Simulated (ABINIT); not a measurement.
An input for ABINIT 10.8.3 (MgO (P6_3/mmc)):

```
acell 3*1.0 Angstrom
rprim 
  3.486377862706 0.000000000024 0.000000000000
  -1.743188931373 3.019291796283 0.000000000000
  0.000000000000 0.000000000000 4.178041220000
ntypat 2
znucl 12 8
natom 4
typat 1 1 2 2
xred 
  0.666666666667 0.333333333333 0.750000000000
  0.333333333333 0.666666666667 0.250000000000
  0.666666666667 0.333333333333 0.250000000000
  0.333333333333 0.666666666667 0.750000000000
pp_dirpath "pseudos"
pseudos "Mg.upf, O.upf"
ecut 38
ngkpt 3 3 4
nshiftk 1
shiftk 0 0 0
kptopt 1
chksymbreak 0
istwfk *1
occopt 1
irdwfk 1
optdriver 4
nband 45
gwcalctyp 10
ecutsigx 38
symsigma 1
nkptgw 9
kptgw 
  0.0000000000 0.0000000000 0.0000000000
  0.3333333333 0.0000000000 0.0000000000
  0.3333333333 0.3333333333 0.0000000000
  0.0000000000 0.0000000000 0.2500000000
  0.3333333333 0.0000000000 0.2500000000
  0.3333333333 0.3333333333 0.2500000000
  0.0000000000 0.0000000000 0.5000000000
  0.3333333333 0.0000000000 0.5000000000
  0.3333333333 0.3333333333 0.5000000000
bdgw 
  11 32
  11 32
  11 32
  11 32
  11 32
  11 32
  11 32
  11 32
  11 32
ecuteps 3.9
irdscr 1
ppmodel 1
irdqps 1
indata_prefix "in"
outdata_prefix "out"
tmpdata_prefix "tmp"
```

```sh
OMP_NUM_THREADS=1 mpirun -n 4 abinit run.abi > log
```

How long will it take on 4 MPI ranks of Arm Neoverse V1, shared host, and how much memory?

It took 41 s; on shared hardware allow 20 s to 81 s. Peak host memory was 1.3 GiB.

[Paths, hosts, dates, memory and timing lines, banners, echoed tables and standing remarks are left out of the program output.]

[Logs are printed without paths, hosts, clocks, repeated set-up lines and the standing remarks that a program may print on its own settings, such as how far it seeks lower states.]

[Runs of the session that timed out or met a known fault of the program may be left out.]

[Hosts, paths, dates, database ids (printed as entryN), source tags and the programs' standing remarks are cut or masked in the printed files.]

[G0W0 gaps are taken among the corrected bands and points alone; a level outside them can change the order at an edge.]

[Where the unnamed code stands beside ABINIT at settings called matched, ABINIT's density can come from a denser mesh and the files from another edition; pairs whose starting gaps differed by over 0.03 eV were left out, so agreement reads better than it is.]
